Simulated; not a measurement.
**SiC (Moissanite 3C, F-43m) under uniaxial strain along [001]**

Wanted: the shifts of the zone-centre modes of SiC (Moissanite 3C, F-43m) with strain.

Calculated with an electronic-structure code; DFT LDA, scalar-relativistic, plane waves, PAW; PAW set soft_1.

Most raw output is cut from this account.

### 1. The starting structure

The structure is cubic, space group F-43m (No. 216). The conventional cell has a = 4.358 Å, b = 4.358 Å, c = 4.358 Å, α = 90.00°, β = 90.00°, γ = 90.00°. Nearest to C lie 4 Si at 1.89 Å. Nearest to Si lie 4 C at 1.89 Å. Farther neighbours are not listed.

### 2. Bringing the structure to rest

The cell and atoms are relaxed, since residual forces and stress would shift the frequencies.

File input.yaml:

```yaml
crystal:
  lattice:
    - [0.0, 2.179, 2.179]
    - [2.179, 0.0, 2.179]
    - [2.179, 2.179, 0.0]
  atoms:
    - { symbol: C, position: [0.75, 0.75, 0.75] }
    - { symbol: Si, position: [0.0, 0.0, 0.0] }
kpoints:
  mp_grid: { grid: [10, 10, 10] }
hamiltonian:
  xc: lda
  pseudopotentials: { kind: paw, paw: { folder: soft_1 }, xc_functional: pbe }
scf:
  occupations: { method: gaussian, width: 0.02 }
output:
  forces: true
  stress: true
  eigenvalues: true
  write_density: true
  write_potential: true
  elf: true
  volumetric_format: npy
relax:
  adjacent_minimum: "off"
  f_tol: 0.005
  max_steps: 80
  cell: { stress_tol: 0.05 }
```

The run is started by

```console
$ dft run input.yaml --threads 4 --pin off --max-ram 10240MiB --backend cpu --events-out ev --progress --plain --runs-dir out
```

The job ended after 1.7 s (4 threads of Arm Neoverse V2, shared host; peak memory 0.27 GiB; 5.8 s of CPU time).

Relaxation path:

```
step  energy less that of the first step (eV)  largest force component (eV/Å)  pressure (GPa)  volume (Å³)
   1                                   0.0000                          0.0000           -4.42        20.69
   2                                  -0.0047                          0.0000           -2.11        20.47
   3                                  -0.0062                          0.0000            0.06        20.28
   4                                  -0.0062                          0.0000            0.00        20.29
  5*                                  -0.0057                          0.0000           -0.04        20.29
```

Relaxation steps marked * repeat the geometry before them on a plane-wave basis chosen anew for their cell, so energy and pressure can jump there.

Forces are held to the 24 operations that the run works with; a distortion that breaks them can't arise in this run.

```csv
"conventional cell, symmetrised",before,after,change
a (Å),4.358,4.329,-0.7 %
b (Å),4.358,4.329,-0.7 %
c (Å),4.358,4.329,-0.7 %
volume (Å³/atom),10.35,10.14,-2.0 %
```

Final coordinates:

```xyz
2
Lattice="0.0000 2.1647 2.1647 2.1647 0.0000 2.1647 2.1647 2.1647 0.0000" Properties=species:S:1:pos:R:3 pbc="T T T"
C     3.2470    3.2470    3.2470
Si    0.0000    0.0000    0.0000
```

Numbers from this step:

```
pressure          : -0.04065 GPa
gap on the k-mesh : 1.301 eV
volume per atom   : 10.14 Å³
```

Valence density in the ac plane of a cell with a along [110], b along [-110] and c along [001] of the cube at fractional y = 0.500, with atoms of C and Si within 0.2 Å of it. It is the smooth field of the valence electrons, not physical close to the nuclei.

Ten even steps from '0' (0.1 e/Å³) to '9' (1.7 e/Å³), each cell a mean:
```
32100012331000013
85200025873100137
98411148996211269
98521258996322379
65421245665311356
22210122222200222
01100011011100110
00111110000111100
00011100000011000
00000000000000000
00000000000000000
10000000110000001
```
Columns run along a (6.1 Å), rows up along c (4.3 Å), edges of the conventional cell, whose origin can differ from the input's. Atoms in or near the plane, at fractional coordinates: C at (0.50, 0.75), C at (0.00, 0.75), Si at (0.75, 0.50), Si at (0.25, 0.50).

ELF in the ac plane of a cell with a along [110], b along [-110] and c along [001] of the cube at fractional y = 0.500, with atoms of C and Si within 0.2 Å of it. It is the smooth field of the valence electrons, not physical close to the nuclei.

Ten even steps from '0' (0.03) to '9' (0.90), each cell a mean:
```
86300137875200257
67621367667411476
16853586137734773
38974797359955995
89963699889844898
78733378788533588
34322234344222244
11233321012333321
00234320001333210
00112100000111100
11000001110000001
53100013542000024
```
Columns run along a (6.1 Å), rows up along c (4.3 Å), edges of the conventional cell, whose origin can differ from the input's. Atoms in or near the plane, at fractional coordinates: C at (0.50, 0.75), C at (0.00, 0.75), Si at (0.75, 0.50), Si at (0.25, 0.50).

Electrostatic potential energy in the ac plane of a cell with a along [110], b along [-110] and c along [001] of the cube at fractional y = 0.500, with atoms of C and Si within 0.2 Å of it. With pseudopotentials it is smooth inside the atoms' cores, unlike the true potential.

Ten even steps from '0' (-43 eV) to '9' (13 eV), each cell a mean:
```
89999999889999998
26999996248999984
02899982006999950
04766773016766761
57633367567433476
98448448986376379
98535358997354379
99743479998533689
99987899999888899
99999999999999999
99999999999999999
99999999999999999
```
Columns run along a (6.1 Å; values clipped at the 3rd and 97th percentile), rows up along c (4.3 Å), edges of the conventional cell, whose origin can differ from the input's. Atoms in or near the plane, at fractional coordinates: C at (0.50, 0.75), C at (0.00, 0.75), Si at (0.75, 0.50), Si at (0.25, 0.50).

In this step the volume went from 10.35 to 10.14 Å³/atom.

### 3. Tight relaxation

Phonons need small forces and stress, so the relaxation is finished with tight tolerances on 12×12×12 k points.

File input.yaml:

```yaml
crystal:
  lattice:
    - [0.0, 2.1646624425, 2.1646624425]
    - [2.1646624425, 0.0, 2.1646624425]
    - [2.1646624425, 2.1646624425, 0.0]
  atoms:
    - { symbol: C, position: [0.75, 0.75, 0.75] }
    - { symbol: Si, position: [0.0, 0.0, 0.0] }
kpoints:
  mp_grid: { grid: [12, 12, 12] }
hamiltonian:
  xc: lda
  pseudopotentials: { kind: paw, paw: { folder: soft_1 }, xc_functional: pbe }
scf:
  occupations: { method: fixed }
output:
  forces: true
  stress: true
  eigenvalues: true
relax:
  adjacent_minimum: "off"
  f_tol: 0.001
  max_steps: 60
  cell: { stress_tol: 0.01 }
```

Wall time 1.7 s (4 threads); peak memory 0.27 GiB.

Little changed from the start: no atom moved by 0.005 Å and no cell edge by 0.1 %.

Numbers from this step:

* pressure: -4.44e-5 GPa

The forces vanish by symmetry and the pressure is 0.000 GPa, within the tolerances set. The cell now holds 10.14 Å³/atom.

### 4. Modes at rest

The modes at rest are the reference of the series, and the response to a field gives the dielectric tensor and the Born charges.

input.yaml, the sections that differ from step 3:

```yaml
crystal:
  lattice:
    - [0.0, 2.1645341292, 2.1645341292]
    - [2.1645341292, 0.0, 2.1645341292]
    - [2.1645341292, 2.1645341292, 0.0]
  atoms:
    - { symbol: C, position: [0.75, 0.75, 0.75] }
    - { symbol: Si, position: [0.0, 0.0, 0.0] }
output:
  eigenvalues: true
phonons:
  method: dfpt
  dielectric: true
  rigid_motions: translations
# kpoints, hamiltonian, scf: as in step 3
# relax: removed
```

Wall time 9.1 s (4 threads); peak memory 0.48 GiB.

Numbers from this step:

- sum-rule residual before enforcement: 1.41e-4 eV/Å²
- miss of the charge sum rule: 6.99e-4 e
- estimated error of the dielectric tensor: 0.01880
- estimated error of the Born charges: 0.009263 e
- point group: -43m
- highest optical mode at the zone centre (no LO-TO term): 797.8 cm⁻¹
- lowest optical zone-centre mode: 797.8 cm⁻¹
- mean high-frequency dielectric constant: 6.921
- largest Born charge (third of the trace): -2.731 e
- mean static dielectric constant: 10.30
- top of the zone-centre spectrum with the field: 973.3 cm⁻¹

Without the LO-TO term. Patterns of degenerate modes are one choice out of their space. The modes at Γ (shares of kinetic energy by element, %):

```csv
mode,frequency (cm⁻¹),symmetry,C %,Si %
1,0.0,acoustic,30,70
2,0.0,acoustic,30,70
3,0.0,acoustic,30,70
4,797.8,T2,70,30
5,797.8,T2,70,30
6,797.8,T2,70,30
```

Displacements in mode 4 (797.8 cm⁻¹), the largest set to 1:
```
C1   1.00  0.00  0.00
Si2 -0.43  0.00  0.00
```

Optical modes at the zone centre, without and with the macroscopic field of the longitudinal modes; each column is sorted by frequency, so a row need not hold one and the same mode. Modes with and without the field, by row:

| rank among optical modes | no field (cm⁻¹) | q along (1, 0, 0) (cm⁻¹) |
| --- | --- | --- |
| 1 | 797.8 | 797.8 |
| 2 | 797.8 | 797.8 |
| 3 | 797.8 | 973.3 |

Born charge (rows field, columns displacement) (e), principal values of the symmetric part by kind of site:

```csv
atom,atoms with these values,low,middle,high,mean
C1,1,-2.73,-2.73,-2.73,-2.73
Si2,1,2.73,2.73,2.73,2.73
```

In full for C1:

```
-2.73  0.00  0.00
 0.00 -2.73  0.00
 0.00  0.00 -2.73
```

High-frequency dielectric tensor:

```
6.92 0.00 0.00
0.00 6.92 0.00
0.00 0.00 6.92
```

Static dielectric tensor (ions relaxed, fixed cell):

```
10.30  0.00  0.00
 0.00 10.30  0.00
 0.00  0.00 10.30
```

Transverse modes. Infrared lines, with heights relative to the strongest:

```csv
position (cm⁻¹),label,relative intensity
798,T2,100
```

Before it was imposed, the acoustic sum rule was missed by 1.4e-4 eV/Å² and the charge sum rule by 7.0e-4 e. Small misses are needed for a sound result but don't prove that mesh and cutoff are converged. The lowest optical mode is real, 798 cm⁻¹.

### 5. Relaxation of a member: uniaxial strain of +4 % along [001]

The cell takes a uniaxial strain of +4 % along [001]. The strained length and the angles are held, while the rest of the cell and the atoms relax.

input.yaml, the sections that differ from step 4:

```yaml
crystal:
  lattice:
    - [0.0, 2.1488620999, 2.2511154944]
    - [2.1488620999, 0.0, 2.2511154944]
    - [2.1488620999, 2.1488620999, 0.0]
  atoms:
    - { symbol: C, position: [0.75, 0.75, 0.75] }
    - { symbol: Si, position: [0.0, 0.0, 0.0] }
  conventional_axes: [[-1, 1, 1], [1, -1, 1], [1, 1, -1]]
scf:
  occupations: { method: gaussian, width: 0.02 }
output:
  forces: true
  stress: true
  eigenvalues: true
relax:
  adjacent_minimum: "off"
  f_tol: 0.001
  max_steps: 60
  cell: { stress_tol: 0.01, fix: [c, angles] }
# kpoints, hamiltonian: as in step 4
# phonons: removed
```

Wall time 3.5 s (4 threads); peak memory 0.32 GiB; 13 s of CPU time.

The steps of the relaxation:

| step | energy less that of the first step (eV) | largest force component (eV/Å) | pressure (GPa) | volume (Å³) |
| --- | --- | --- | --- | --- |
| 1 | 0.0000 | 0.0000 | -5.55 | 20.79 |
| 2 | -0.0003 | 0.0000 | -5.00 | 20.73 |
| 3 | -0.0004 | 0.0000 | -4.65 | 20.70 |
| 4* | -0.0003 | 0.0000 | -4.66 | 20.70 |

Relaxation steps marked * repeat the geometry before them on a plane-wave basis chosen anew for their cell, so energy and pressure can jump there.

The run keeps the 8 symmetry operations that it works with, so distortions that break them were not tested.

| conventional cell, symmetrised | before | after | change |
| --- | --- | --- | --- |
| a (Å) | 3.039 | 3.032 | -0.2 % |
| b (Å) | 3.039 | 3.032 | -0.2 % |
| c (Å) | 4.502 | 4.502 | +0.0 % |
| volume (Å³/atom) | 10.39 | 10.35 | -0.4 % |

Final coordinates:

```cif
data_structure
_symmetry_space_group_name_H-M 'P 1'
_symmetry_Int_Tables_number 1
_cell_length_a 3.1089
_cell_length_b 3.1089
_cell_length_c 3.0324
_cell_angle_alpha 60.811
_cell_angle_beta 60.811
_cell_angle_gamma 58.378
_cell_volume 20.70
loop_
_atom_site_label
_atom_site_type_symbol
_atom_site_fract_x
_atom_site_fract_y
_atom_site_fract_z
_atom_site_occupancy
C1 C 0.75000 0.75000 0.75000 1
Si2 Si 0.00000 0.00000 0.00000 1
```

This step gave:

```yaml
pressure: -4.657 GPa
gap_on_the_k_mesh: 1.060 eV
volume_per_atom: 10.35 Å³
```

The forces vanish by symmetry.

The cell shrank by 0.4 % in volume.

### 6. Zone-centre modes of the member: uniaxial strain of +4 % along [001]

The zone-centre modes follow for uniaxial strain of +4 % along [001], with the response to a field.

input.yaml, the sections that differ from step 5:

```yaml
crystal:
  lattice:
    - [0.0, 2.1442085486, 2.2511154944]
    - [2.1442085486, 0.0, 2.2511154944]
    - [2.1442085486, 2.1442085486, 0.0]
  atoms:
    - { symbol: C, position: [0.75, 0.75, 0.75] }
    - { symbol: Si, position: [0.0, 0.0, 0.0] }
scf:
  occupations: { method: fixed }
output:
  eigenvalues: true
phonons:
  method: dfpt
  dielectric: true
  rigid_motions: translations
# kpoints, hamiltonian: as in step 5
# relax: removed
```

The job ended after 28 s (4 threads; peak memory 0.9 GiB).

Numbers from this step:

* sum-rule residual before enforcement: 1.45e-4 eV/Å²
* miss of the charge sum rule: 3.22e-4 e
* estimated error of the dielectric tensor: 0.01967
* estimated error of the Born charges: 0.009500 e
* point group: -42m
* highest optical mode at the zone centre (no LO-TO term): 781.5 cm⁻¹
* lowest optical zone-centre mode: 774.1 cm⁻¹
* mean high-frequency dielectric constant: 7.007
* largest Born charge (third of the trace): -2.725 e
* mean static dielectric constant: 10.49
* top of the zone-centre spectrum with the field: 958.6 cm⁻¹

Without the LO-TO term. Patterns of degenerate modes are one choice out of their space. Modes at Γ, with each element's share of the kinetic energy:

```csv
mode,frequency (cm⁻¹),symmetry,C %,Si %
1,0.0,acoustic,30,70
2,0.0,acoustic,30,70
3,0.0,acoustic,30,70
4,774.1,E,70,30
5,774.1,E,70,30
6,781.5,B2,70,30
```

Transverse modes. Lines of the infrared spectrum (strongest = 100):

| position (cm⁻¹) | label | relative intensity |
| --- | --- | --- |
| 774 | E | 100 |
| 782 | B2 | 54 |

Without the LO-TO term the lowest optical mode is real, 774 cm⁻¹, and the highest lies at 781.5 cm⁻¹.

For the highest optical mode at the zone centre (no LO-TO term), step 4 gave 798 cm⁻¹; this run, with strain 4 %, gives 782 cm⁻¹ (-2 %).

### 7. Relaxation of a member: uniaxial strain of -4 % along [001]

The cell takes a uniaxial strain of -4 % along [001]. The strained length and the angles are held, while the rest of the cell and the atoms relax.

input.yaml, the sections that differ from step 6:

```yaml
crystal:
  lattice:
    - [0.0, 2.1827784261, 2.077952764]
    - [2.1827784261, 0.0, 2.077952764]
    - [2.1827784261, 2.1827784261, 0.0]
  atoms:
    - { symbol: C, position: [0.75, 0.75, 0.75] }
    - { symbol: Si, position: [0.0, 0.0, 0.0] }
  conventional_axes: [[-1, 1, 1], [1, -1, 1], [1, 1, -1]]
scf:
  occupations: { method: gaussian, width: 0.02 }
output:
  forces: true
  stress: true
  eigenvalues: true
relax:
  adjacent_minimum: "off"
  f_tol: 0.001
  max_steps: 60
  cell: { stress_tol: 0.01, fix: [c, angles] }
# kpoints, hamiltonian: as in step 6
# phonons: removed
```

Wall time 4.9 s (4 threads); peak memory 0.32 GiB; 18 s of CPU time.

Step by step:

| step | energy less that of the first step (eV) | largest force component (eV/Å) | pressure (GPa) | volume (Å³) |
| --- | --- | --- | --- | --- |
| 1 | 0.0000 | 0.0000 | 5.57 | 19.80 |
| 2 | -0.0004 | 0.0000 | 4.75 | 19.86 |
| 3 | -0.0005 | 0.0000 | 4.05 | 19.92 |
| 4* | -0.0006 | 0.0000 | 4.06 | 19.92 |
| 5 | -0.0006 | 0.0000 | 4.04 | 19.92 |
| 6* | -0.0006 | 0.0000 | 4.04 | 19.92 |

Relaxation steps marked * repeat the geometry before them on a plane-wave basis chosen anew for their cell, so energy and pressure can jump there.

The run keeps the 8 symmetry operations that it works with, so distortions that break them were not tested.

```
conventional cell, symmetrised  before  after  change
                         a (Å)   3.087  3.096  +0.3 %
                         b (Å)   3.087  3.096  +0.3 %
                         c (Å)   4.156  4.156  -0.0 %
              volume (Å³/atom)    9.90   9.96  +0.6 %
```

The relaxed structure:

```xyz
2
Lattice="0.0000 2.1894 2.0780 2.1894 0.0000 2.0780 2.1894 2.1894 0.0000" Properties=species:S:1:pos:R:3 pbc="T T T"
C     3.2841    3.2841    3.1169
Si    0.0000    0.0000    0.0000
```

Numbers from this step:

```yaml
pressure: 4.044 GPa
gap_on_the_k_mesh: 0.7498 eV
volume_per_atom: 9.961 Å³
```

The forces vanish by symmetry.

The cell grew by 0.6 % in volume.

### 8. Zone-centre modes of the member: uniaxial strain of -4 % along [001]

The zone-centre modes follow for uniaxial strain of -4 % along [001], with the response to a field.

input.yaml, the sections that differ from step 7:

```yaml
crystal:
  lattice:
    - [0.0, 2.1893940592, 2.077952764]
    - [2.1893940592, 0.0, 2.077952764]
    - [2.1893940592, 2.1893940592, 0.0]
  atoms:
    - { symbol: C, position: [0.75, 0.75, 0.75] }
    - { symbol: Si, position: [0.0, 0.0, 0.0] }
scf:
  occupations: { method: fixed }
output:
  eigenvalues: true
phonons:
  method: dfpt
  dielectric: true
  rigid_motions: translations
# kpoints, hamiltonian: as in step 7
# relax: removed
```

Wall time 28 s (4 threads); peak memory 0.89 GiB; 1.7 min of CPU time.

Numbers from this step:

```
sum-rule residual before enforcement                    : 8.75e-5 eV/Å²
miss of the charge sum rule                             : 5.31e-4 e
estimated error of the dielectric tensor                : 0.01896
estimated error of the Born charges                     : 0.009268 e
highest optical mode at the zone centre (no LO-TO term) : 815.5 cm⁻¹
lowest optical zone-centre mode                         : 802.1 cm⁻¹
mean high-frequency dielectric constant                 : 6.913
largest Born charge (third of the trace)                : -2.755 e
mean static dielectric constant                         : 10.3
top of the zone-centre spectrum with the field          : 996.4 cm⁻¹
```

Without the LO-TO term. Patterns of degenerate modes are one choice out of their space. The modes at Γ (shares of kinetic energy by element, %):

| mode | frequency (cm⁻¹) | symmetry | C % | Si % |
| --- | --- | --- | --- | --- |
| 1 | 0.0 | acoustic | 30 | 70 |
| 2 | 0.0 | acoustic | 30 | 70 |
| 3 | 0.0 | acoustic | 30 | 70 |
| 4 | 802.1 | B2 | 70 | 30 |
| 5 | 815.5 | E | 70 | 30 |
| 6 | 815.5 | E | 70 | 30 |

Transverse modes. Infrared lines, with heights relative to the strongest:

| position (cm⁻¹) | label | relative intensity |
| --- | --- | --- |
| 802 | B2 | 46 |
| 816 | E | 100 |

Without the LO-TO term the lowest optical mode is real, 802 cm⁻¹, and the highest lies at 815.5 cm⁻¹.

For the highest optical mode at the zone centre (no LO-TO term), step 4 gave 798 cm⁻¹; this run, with strain -4 %, gives 815 cm⁻¹ (+2 %).

(Part 1 of 2 ends here.)

[Logs are printed without paths, hosts, clocks, repeated set-up lines and the standing remarks that a program may print on its own settings, such as how far it seeks lower states.]

[Hosts, paths, dates, database ids (printed as entryN), source tags and the programs' standing remarks are cut or masked in the printed files.]
